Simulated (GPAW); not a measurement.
**MgTe: convergence and level of theory in optics**

Aim: to see which settings the spectrum of MgTe depends on, and what each costs.

Main program and level: GPAW 26.7.0; DFT, PBE, plane-wave PAW (GPAW data sets), scalar-relativistic, RPA, optical limit.

This is a report of a sequence of runs, with most program output left out.

## 1. Starting point

The structure is cubic, space group F-43m (No. 216). The conventional cell has a = 6.464 Å, b = 6.464 Å, c = 6.464 Å, α = 90.00°, β = 90.00°, γ = 90.00°. Nearest to Te lie 4 Mg at 2.80 Å. Nearest to Mg lie 4 Te at 2.80 Å. Farther neighbours and most contacts between anions are not listed.

As a file:

```cif
data_structure
_symmetry_space_group_name_H-M 'P 1'
_symmetry_Int_Tables_number 1
_cell_length_a 4.5707
_cell_length_b 4.5707
_cell_length_c 4.5707
_cell_angle_alpha 60.000
_cell_angle_beta 60.000
_cell_angle_gamma 60.000
_cell_volume 67.52
loop_
_atom_site_label
_atom_site_type_symbol
_atom_site_fract_x
_atom_site_fract_y
_atom_site_fract_z
_atom_site_occupancy
Te1 Te 0.25000 0.25000 0.25000 1
Mg2 Mg 0.00000 0.00000 0.00000 1
```

## 2. Ground state

First the ground state: is it a metal or has it a gap?

This step: DFT, PBE, plane-wave PAW (GPAW data sets), scalar-relativistic, ground state (GPAW 26.7.0).

gs.py reads:

```python
from ase import Atoms
from ase.dft.bandgap import bandgap
from gpaw import GPAW, PW, FermiDirac

atoms = Atoms(['Te', 'Mg'],
              cell=[[0.000000000000, 3.231998823900, 3.231998823900],
                    [3.231998823900, 0.000000000000, 3.231998823900],
                    [3.231998823900, 3.231998823900, 0.000000000000]],
              scaled_positions=[[0.250000000000, 0.250000000000, 0.250000000000],
                                [0.000000000000, 0.000000000000, 0.000000000000]],
              pbc=[True, True, True])
atoms.calc = GPAW(mode=PW(500), xc='PBE', kpts={'size': (6, 6, 6), 'gamma': True},
                  occupations=FermiDirac(0.05), maxiter=150, txt='gs.txt')
print('energy (eV)', atoms.get_potential_energy())
print('Fermi level (eV)', atoms.calc.get_fermi_level())
print('valence electrons', atoms.calc.get_number_of_electrons())
print('gap (eV)', bandgap(atoms.calc, output=None)[0])
print('direct gap (eV)', bandgap(atoms.calc, direct=True, output=None)[0])
atoms.calc.write('gs.gpw')
```

Run with:

```sh
OMP_NUM_THREADS=1 python gs.py
```

Wall time 5.6 s (1 thread of Arm Neoverse V2, shared host); peak memory 0.14 GiB.

Numbers from this step:

```
energy                 : -6.574 eV
Fermi energy           : 3.045 eV
gap on the k-mesh      : 2.432 eV
direct gap on the mesh : 2.432 eV
electrons              : 16
```

There is a gap, 2.43 eV on this mesh (points off the mesh can give less), so no carriers' term is needed.

## 3. Bands for the response

The response needs many more empty bands than the density does.

This step: DFT, PBE, plane-wave PAW (GPAW data sets), scalar-relativistic, bands at fixed density (GPAW 26.7.0).

nscf.py reads:

```python
from ase.dft.bandgap import bandgap
from gpaw import GPAW, FermiDirac

calc = GPAW('gs.gpw').fixed_density(kpts={'size': (9, 9, 9), 'gamma': True}, nbands=47, convergence={'bands': 41},
                                    occupations=FermiDirac(0.001), txt='nscf.txt')
print('gap (eV)', bandgap(calc, output=None)[0])
print('direct gap (eV)', bandgap(calc, direct=True, output=None)[0])
print('top band over the Fermi level (eV)', min(calc.get_eigenvalues(kpt=k)[40] for k in range(len(calc.get_ibz_k_points()))) - calc.get_fermi_level())
calc.write('full.gpw', mode='all')
```

Run with:

```sh
OMP_NUM_THREADS=1 python nscf.py
```

Run time: 60 s. Hardware: 1 thread; peak memory 0.2 GiB.

## 4. Dielectric function, RPA

Local fields let the induced charge screen the field inside the cell, which as a rule lowers ε, most along directions where the density is uneven.

This step: DFT, PBE, plane-wave PAW (GPAW data sets), scalar-relativistic, RPA, optical limit (GPAW 26.7.0).

df.py reads:

```python
from gpaw.response.df import DielectricFunction

df = DielectricFunction('full.gpw', frequencies={'type': 'nonlinear', 'domega0': 0.03, 'omega2': 8},
                        ecut=60,
                        eta=0.1,
                        nbands=41,
                        txt='df.txt')
for direction in ['x']:
    df.get_dielectric_function(xc='RPA', direction=direction, filename=f'df_{direction}.csv')
```

Run with:

```sh
OMP_NUM_THREADS=1 python df.py
```

It took 7.3 s on 1 thread; peak memory 0.31 GiB.

This step gave:

* electronic dielectric constant ε∞, mean over x, y and z (by symmetry where fewer were run): 4.936
* main peak of Im epsilon, first axis: 4.689 eV
* centre of weight of the strongest loss peak in the window: 12.89 eV

The Im ε, E ∥ x has structure finer than the step of the table below, so its rows give means over 1 eV, whole bins alone (the curve runs from 0 to 21.9 eV). Peaks (eV: height): 3.7: 5.06, 4.7: 11.1, 6.7: 5.69.

Values under the direct gap are tails of Lorentzian lines. The Im ε, E ∥ x by photon energy; means over each step:

| photon energy (eV) | Im ε, E ∥ x |
| --- | --- |
| 1 | 0.0381 |
| 2 | 0.222 |
| 3 | 1.14 |
| 4 | 5.85 |
| 5 | 8.48 |
| 6 | 5.34 |
| 7 | 4.27 |
| 8 | 2.69 |
| 9 | 1.80 |
| 10 | 1.19 |
| 11 | 0.731 |
| 12 | 0.475 |
| 13 | 0.435 |
| 14 | 0.349 |
| 15 | 0.381 |
| 16 | 0.348 |
| 17 | 0.269 |
| 18 | 0.277 |
| 19 | 0.223 |
| 20 | 0.262 |
| 21 | 0.254 |

## 5. ALDA kernel

The adiabatic LDA kernel adds short-range exchange and correlation to the response; in crystals it binds no excitons.

This step: DFT, PBE, plane-wave PAW (GPAW data sets), scalar-relativistic, linear-response TDDFT with the ALDA kernel, optical limit (GPAW 26.7.0).

Edit df.py of step 4 so:

```diff
@@ -8,2 +8,2 @@
 for direction in ['x']:
-    df.get_dielectric_function(xc='RPA', direction=direction, filename=f'df_{direction}.csv')
+    df.get_dielectric_function(xc='ALDA', direction=direction, filename=f'df_{direction}.csv')
```

Run with:

```sh
OMP_NUM_THREADS=1 python df.py
```

Run time: 9 s. Hardware: 1 thread; peak memory 0.77 GiB.

Numbers from this step:

- electronic dielectric constant ε∞, mean over x, y and z (by symmetry where fewer were run): 5.346
- main peak of Im epsilon, first axis: 4.659 eV
- centre of weight of the strongest loss peak in the window: 13.11 eV

The Im ε has structure finer than the step of the table below, so its rows give means over 1 eV, whole bins alone (the curve runs from 0 to 21.9 eV). Peaks (eV: height): base run 3.7: 5.06, 4.7: 11.1, 6.7: 5.69; ALDA kernel 3.6: 6.23, 4.2: 11.5, 4.7: 12.9.

The runs together. Im ε against photon energy; means over each step:

| photon energy (eV) | base run | ALDA kernel |
| --- | --- | --- |
| 1 | 0.0381 | 0.0443 |
| 2 | 0.222 | 0.255 |
| 3 | 1.14 | 1.39 |
| 4 | 5.85 | 7.37 |
| 5 | 8.48 | 9.26 |
| 6 | 5.34 | 5.64 |
| 7 | 4.27 | 4.34 |
| 8 | 2.69 | 2.63 |
| 9 | 1.80 | 1.70 |
| 10 | 1.19 | 1.10 |
| 11 | 0.731 | 0.644 |
| 12 | 0.475 | 0.454 |
| 13 | 0.435 | 0.416 |
| 14 | 0.349 | 0.346 |
| 15 | 0.381 | 0.380 |
| 16 | 0.348 | 0.321 |
| 17 | 0.269 | 0.254 |
| 18 | 0.277 | 0.254 |
| 19 | 0.223 | 0.206 |
| 20 | 0.262 | 0.244 |
| 21 | 0.254 | 0.200 |

ε∞ goes from 4.94 to 5.35, the main peak goes from 4.69 to 4.66 eV and the centre of weight of the strongest loss peak goes from 12.9 to 13.1 eV, at about the same cost with the bands' step included (this step alone took 9 s, against 7.3 s).

## 6. Outcome

```yaml
electronic_dielectric_constant_eps_infinity_mean_over_x_y_and_z_by_symmetry_where_fewer_were_run_rpa: 4.94
main_peak_of_im_epsilon_first_axis: 4.69 eV
centre_of_weight_of_the_strongest_loss_peak_in_the_window_first_axis: 12.9 eV
```

**Reading.** ε∞ moves in “ALDA kernel” (+8 %). On the mesh the gap is 2.43 eV and the least direct gap 2.43 eV. In the base spectrum excitons and phonon-assisted transitions are missing; PBE gaps are as a rule too small, which pulls the onset down and ε∞ up. Spin-orbit coupling is left out although heavy atoms are present. The sum runs over mesh points, so small or evenly spaced maxima can still be ripples of the mesh. Besides steps told in other documents, this task had 1 run with a known fault of program or setting; those not told in a step above aren't shown.

[Machine, clock and banner lines and Python warnings are left out of the logs.]

[Logs are printed without paths, hosts, clocks, repeated set-up lines and the standing remarks that a program may print on its own settings, such as how far it seeks lower states.]

[Hosts, paths, dates, database ids (printed as entryN), source tags and the programs' standing remarks are cut or masked in the printed files.]
